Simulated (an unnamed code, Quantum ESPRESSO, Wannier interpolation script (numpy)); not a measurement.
## Mn3Sn: Hall response at cheaper and tighter settings

Aim: repeat the whole chain for Mn3Sn with tighter settings, and see what each step buys.

Method: PBE, plane waves, spinors with spin–orbit coupling; Wannier interpolation on the unnamed code's states.

Most raw output is cut from this account.

## 1. Set-up

Symmetry: P6_3/mmc, No. 194, hexagonal system. Conventional cell: a = 5.670 Å, b = 5.670 Å, c = 4.530 Å, α = 90.00°, β = 90.00°, γ = 120.00°. Nearest to Mn lie 4 Sn at 2.79 to 2.84 Å and 8 Mn at 2.80 to 2.84 Å. Nearest to Sn lie 12 Mn at 2.79 to 2.84 Å. Farther neighbours are not listed.

The cell is taken from the Crystallography Open Database. 

## 2. Self-consistent run, the unnamed code

Without spin–orbit coupling the Hall response sought here is lost, so the run uses two-component states. It also sets the energy scale for the windows of the Wannier step. With the coupling on, the direction of the moments lowers the symmetry and decides which components may be finite. A path through the zone is solved too, as a test for the model.

Starting order: inverse triangular A.

The input, input.yaml:

```yaml
crystal:
  lattice:
    - [5.67, 0.0, 0.0]
    - [-2.835, 4.9103640395, 0.0]
    - [0.0, 0.0, 4.53]
  atoms:
    - { symbol: Mn, position: [0.833, 0.666, 0.25], spin: 3.0, spin_axis: [0.0, -1.0, 0.0] }
    - { symbol: Mn, position: [0.167, 0.833, 0.75], spin: 3.0, spin_axis: [0.86602539, 0.50000003, 0.0] }
    - { symbol: Mn, position: [0.334, 0.167, 0.25], spin: 3.0, spin_axis: [-0.86602539, 0.50000003, 0.0] }
    - { symbol: Mn, position: [0.167, 0.334, 0.75], spin: 3.0, spin_axis: [0.0, -1.0, 0.0] }
    - { symbol: Mn, position: [0.833, 0.167, 0.25], spin: 3.0, spin_axis: [0.86602539, 0.50000003, 0.0] }
    - { symbol: Mn, position: [0.666, 0.833, 0.75], spin: 3.0, spin_axis: [-0.86602539, 0.50000003, 0.0] }
    - { symbol: Sn, position: [0.3333333333, 0.6666666667, 0.25] }
    - { symbol: Sn, position: [0.6666666667, 0.3333333333, 0.75] }
kpoints:
  mp_grid: { grid: [4, 4, 4] }
  band_path:
    path:
      - [0.0, 0.0, 0.0]
      - [0.5, 0.0, 0.0]
      - [0.3333333333, 0.3333333333, 0.0]
      - [0.0, 0.0, 0.0]
      - [0.0, 0.0, 0.5]
      - [0.5, 0.0, 0.5]
    npoints: 15
scf:
  occupations: { method: fermi_dirac, width: 0.05 }
  n_extra_bands: 76
  max_iter: 120
  lower_state_search: "off"
hamiltonian:
  xc: pbe
  pseudopotentials: { kind: nc_fr }
magnetization:
  noncollinear: true
  spin_orbit: true
basis:
  ecutwfc: 910.0
output:
  write_bands: true
  eigenvalues: true
checkpoint:
  write: ck
```

The run is started by

```console
$ dft run input.yaml --threads 8 --pin off --max-ram 24576MiB --backend cpu --events-out ev --progress --plain --runs-dir out
```

It took 7.5 min on 8 threads of Arm Neoverse V1, shared host; peak memory 9.6 GiB.

Numbers from this step:

```
Fermi energy  : 15.52 eV
magnetization : 0 μB
```

The run ends non-collinear, in the typed pattern.

The cutoff lies under the one recommended for these potentials, to save time; total energies need not be converged at it.

## 3. The Wannier set

The dense sums are done on a tight-binding model made from this coarse mesh. The frozen window covers the Fermi energy, where the model has to be best; the outer window reaches high to give the trial orbitals states to project on.

Trial orbitals: Mn 4s, Mn 4p, Mn 3d, Sn 5s and Sn 5p (124 spinor functions). The windows are counted from the Fermi energy of the run before: outer to 39.6 eV above it, frozen to 2.0 eV.

input.yaml, the sections that differ from step 2:

```yaml
kpoints:
  mp_grid: { grid: [4, 4, 4] }
checkpoint:
  read: ck
  post_process_only: true
output:
  wannier:
    kmesh: [3, 3, 3]
    projections:
      - { species: Mn, l: s, shell: 4 }
      - { species: Mn, l: p, shell: 4 }
      - { species: Mn, l: d, shell: 3 }
      - { species: Sn, l: s, shell: 5 }
      - { species: Sn, l: p, shell: 5 }
    seedname: w
    disentanglement:
      window: [4.83, 55.09]
      frozen_window: [4.83, 17.52]
      conv_tol: 1.0e-07
      mix: 0.5
    minimise: true
    stability_check: false
    conv_tol: 1.0e-05
    max_iter: 1500
    write_tb: true
    ahc: { kmesh: [9, 9, 9], sigma_tolerance_s_per_cm: 10.0 }
# crystal, scf, hamiltonian, magnetization, basis: as in step 2
```

It took 28 min on 8 threads; peak memory 17 GiB.

The run ended with an error.

The program's message: “Error: <dir> MLWF gauge products (tight-binding model / AHC scan) refused: spread minimisation did not converge (1500 line searches; its last line searches changed the spread by 4.2e-5 Å² at most; in …”

The step ended without the program's own results. The overlaps were written before that, so the next step builds its model from them.

## 4. Sums over the zone

Now the model is summed over the zone. Several meshes show the convergence; the finer ones use the symmetry of the state to skip equivalent points.

A script picks the subspace from the projections, lowers the spread by a short descent, and takes spin and orbital operators from the orthonormalised projections. Pairs of states closer than 0.02 eV are damped in the spin and orbital sums (the key broadening serves the optics alone). Meshes are rounded to multiples of the Wannier mesh, and the results are averaged over the point group, which imposes its zeros and equalities. The tops of the windows are set anew from the energies on the Wannier mesh. The key l_leaves_out drops the listed p shells from the orbital operator. Vectors are given as (σ_yz, σ_zx, σ_xy). The axis is that of the majority spin, which the programs print as a positive magnetization (up less down electrons); the magnetic moment of electrons points against their spin, so papers that count along it give the other sign.

The input, berry.in:

```
seed = w
model = projections
fermi_energy = 15.51770
temperature = 300
threads = 8
electrons = 50
moments = -0.000 -3.036 -0.000  2.629 1.517 0.000  -2.629 1.517 0.000  -0.000 -3.036 -0.000  2.629 1.517 0.000  -2.629 1.517 0.000  0.000 0.000 0.000  0.000 0.000 0.000
meshes = 15 15 15  30 30 30  45 45 45
reduce_mesh = true
outer_window = 4.83 54.20
frozen_window = 4.83 17.52
subspace_iterations = 15
spread_steps = 150
start = atomic
l_leaves_out = 7 8 9 10 11 12  # p shells of the metals
broadening = 0.1
plane = -0.5 -0.5 -0.0  1 0 0  0 1 0
plane_points = 61
node_window = 0.2
node_mesh = 10
tight_binding_limit = true
bands_file = bands.tsv
path = 0 0 0  0.5 0 0  0.33333333 0.33333333 0  0 0 0  0 0 0.5  0.5 0 0.5
check_window = 1.5
```

The run is started by

```console
$ python berry.py berry.in
```

Run time: 11 min. Hardware: 8 threads; peak memory 1.9 GiB; 41 min of CPU time.

Counting electrons on the dense mesh moves the Fermi energy by +32 meV from the typed one; the mesh and smearing of the self-consistent run and the miss of the model all enter. All sums of the script use the moved value.

The model follows the run's bands within 1.5 eV of the Fermi energy to 7.3 meV r.m.s. and 48 meV at worst, inside the 50 and 400 meV that were set as limits.

On the meshes from coarse to fine the Hall conductivity along the Hall vector at 300 K reads 134, 179 and 159 S/cm. The last step changes it by about 13 %, so the sum is not converged.

T = 300 K, mesh [45, 45, 45]. Anomalous Hall conductivity, zx against shift of the Fermi energy, zero at the neutral filling:

```
shift of the Fermi energy (eV)  anomalous Hall conductivity, zx (S/cm)
                         -1.50                                    -310
                         -1.40                                    -195
                         -1.35                                       8
                         -1.25                                    -130
                         -1.20                                    -195
                         -1.10                                   -65.1
                         -1.00                                   -55.8
                         -0.95                                    21.2
                         -0.85                                     284
                         -0.75                                     100
                         -0.70                                     184
                         -0.60                                     228
                         -0.55                                     214
                         -0.45                                     296
                         -0.35                                     343
                         -0.30                                     356
                         -0.20                                     112
                         -0.10                                     151
                         -0.05                                     235
                          0.00                                     159
                          0.05                                     141
                          0.10                                     122
                          0.20                                     176
                          0.30                                     240
                          0.35                                     276
                          0.45                                     119
                          0.55                                    -280
                          0.60                                    -313
                          0.70                                    58.2
                          0.75                                     225
                          0.85                                     101
                          0.95                                    45.8
                          1.00                                    -146
                          1.10                                    -454
                          1.20                                    -797
                          1.25                                    -950
                          1.35                                    -514
                          1.40                                    -237
                          1.50                                    76.5
```

## 5. SCF on spinors, the unnamed code

The chain is run anew with the cutoff, the self-consistent mesh and the top of the frozen window raised together, so their effects aren't told apart.

Starting order: inverse triangular A.

input.yaml, the sections that differ from step 3:

```yaml
kpoints:
  mp_grid: { grid: [4, 4, 5] }
  band_path:
    path:
      - [0.0, 0.0, 0.0]
      - [0.5, 0.0, 0.0]
      - [0.3333333333, 0.3333333333, 0.0]
      - [0.0, 0.0, 0.0]
      - [0.0, 0.0, 0.5]
      - [0.5, 0.0, 0.5]
    npoints: 15
basis:
  ecutwfc: 1040.0
output:
  write_bands: true
  eigenvalues: true
checkpoint:
  write: ck
# crystal, scf, hamiltonian, magnetization: as in step 3
```

The run is started by

```console
$ dft run input.yaml --threads 8 --pin off --max-ram 24576MiB --backend cpu --events-out ev --progress --plain --runs-dir out
```

Wall time 8.4 min (8 threads); peak memory 11 GiB; 67 min of CPU time.

Read from the output:

* Fermi energy: 15.54 eV
* magnetization: 0 μB

The run ends non-collinear, in the typed pattern.

Against the run before, the free energy moves by -399 meV an atom.

## 6. Overlaps and projections

The Wannier step is made anew for this run.

Trial orbitals: Mn 4s, Mn 4p, Mn 3d, Sn 5s and Sn 5p (124 spinor functions). The windows are counted from the Fermi energy of the run before: outer to 39.6 eV above it, frozen to 3.0 eV.

input.yaml, the sections that differ from step 5:

```yaml
kpoints:
  mp_grid: { grid: [4, 4, 5] }
checkpoint:
  read: ck
  post_process_only: true
output:
  wannier:
    kmesh: [3, 3, 3]
    projections:
      - { species: Mn, l: s, shell: 4 }
      - { species: Mn, l: p, shell: 4 }
      - { species: Mn, l: d, shell: 3 }
      - { species: Sn, l: s, shell: 5 }
      - { species: Sn, l: p, shell: 5 }
    seedname: w
    disentanglement: { window: [4.83, 55.11], frozen_window: [4.83, 18.54] }
# crystal, scf, hamiltonian, magnetization, basis: as in step 5
```

Elapsed: 30 min, on 8 threads; peak memory 15 GiB.

The run wrote the overlaps, projections and energies for the next step.

## 7. Sums over the zone

The script again builds its own model from the overlaps and sums it.

The input, berry.in:

```
seed = w
model = projections
fermi_energy = 15.54021
temperature = 300
threads = 8
electrons = 50
moments = 0.000 -3.032 0.000  2.627 1.516 -0.000  -2.627 1.516 0.000  0.000 -3.032 -0.000  2.627 1.516 -0.000  -2.627 1.516 0.000  -0.000 0.000 0.000  -0.000 0.000 0.000
meshes = 15 15 15  30 30 30  45 45 45
reduce_mesh = true
outer_window = 4.83 54.14
frozen_window = 4.83 18.54
subspace_iterations = 15
spread_steps = 150
start = atomic
broadening = 0.1
plane = -0.5 -0.0 -0.5  1 0 0  0 0 1
plane_points = 61
node_window = 0.2
node_mesh = 10
tight_binding_limit = true
bands_file = bands.tsv
path = 0 0 0  0.5 0 0  0.33333333 0.33333333 0  0 0 0  0 0 0.5  0.5 0 0.5
check_window = 1.5
```

The run is started by

```console
$ python berry.py berry.in
```

Run time: 11 min. Hardware: 8 threads; peak memory 1.9 GiB.

The model follows the run's bands within 1.5 eV of the Fermi energy to 6.7 meV r.m.s. and 45 meV at worst, inside the 50 and 400 meV that were set as limits.

On the meshes from coarse to fine the Hall conductivity along the Hall vector at 300 K reads 130, 158 and 169 S/cm. The last step changes it by about 7 %.

## 8. The runs together

```
                              run  Hall conductivity along the Hall vector (S/cm)  miss along the path near the Fermi energy, r.m.s. (eV)  core-minutes
 910 eV, SCF 4×4×4, Wannier 3×3×3                                             159                                                 0.00728           374
1040 eV, SCF 4×4×5, Wannier 3×3×3                                             169                                                 0.00666           395
```

The runs together. Anomalous Hall conductivity against shift of the Fermi energy, zero at the neutral filling:

```
shift of the Fermi energy (eV)  910 eV, SCF 4×4×4, Wannier 3×3×3 (S/cm)  1040 eV, SCF 4×4×5, Wannier 3×3×3 (S/cm)
                         -1.50                                     -310                                      -256
                         -1.35                                        8                                       391
                         -1.20                                     -195                                      -296
                         -1.05                                    -40.2                                      -331
                         -0.95                                     21.2                                      -7.3
                         -0.80                                      117                                       124
                         -0.65                                      272                                       275
                         -0.50                                      234                                       201
                         -0.35                                      343                                       428
                         -0.20                                      112                                       312
                         -0.05                                      235                                       284
                          0.00                                      159                                       169
                          0.05                                      141                                       138
                          0.20                                      176                                       203
                          0.35                                      276                                       311
                          0.50                                     -101                                     -87.4
                          0.65                                    -99.7                                      -451
                          0.80                                      208                                     -93.7
                          0.95                                     45.8                                     -14.1
                          1.05                                     -340                                      -255
                          1.20                                     -797                                      -860
                          1.35                                     -514                                      -210
                          1.50                                     76.5                                      16.2
```

## 9. Summary of results

| Item | Value |
| --- | --- |
| Hall conductivity along the Hall vector, 910 eV, SCF 4×4×4, Wannier 3×3×3 | 159 S/cm, in doubt |
| Hall conductivity along the Hall vector, 1040 eV, SCF 4×4×5, Wannier 3×3×3 | 169 S/cm |

From the first to the last of the runs compared the Hall conductivity along the Hall vector goes from 159 to 169 S/cm, at 1.1 times the cost; the last two runs differ by about 10, less than the last mesh step of their own sums (20), so at the Fermi energy no effect of these settings is shown. In doubt for 910 eV, SCF 4×4×4, Wannier 3×3×3: the Hall value (not converged in the mesh). The key l_leaves_out is set in some of the runs alone, so the orbital Hall values in their logs rest on different operators. Some of the Wannier steps also ran the program's own minimisation, which adds to their cost and isn't used in the sums. Even the last cutoff lies under the one recommended for the potentials. The net moment goes 0.00 → 0.00 μB, and the miss along the path 7.3 → 6.7 meV. Only the intrinsic part is computed; wherever there are carriers, scattering adds side-jump and skew parts of either sign. The typed magnetic state was kept; it was not shown to be the lowest, and a real sample may order otherwise.

[Logs and program files are shortened in this print: banners, set-up blocks, solver, clock and traceback lines can be left out without a mark of their own.]

[Logs are printed without paths, hosts, clocks, repeated set-up lines and the standing remarks that a program may print on its own settings, such as how far it seeks lower states.]

[Hosts, paths, dates, database ids (printed as entryN), source tags and the programs' standing remarks are cut or masked in the printed files.]

[Where a cell is said to come from a database of computed structures, the database is the Materials Project.]

[Lattice constants of own cells that a recipe calls measured were typed without a cited source.]

[This study's Quantum ESPRESSO runs used version 7.5.]
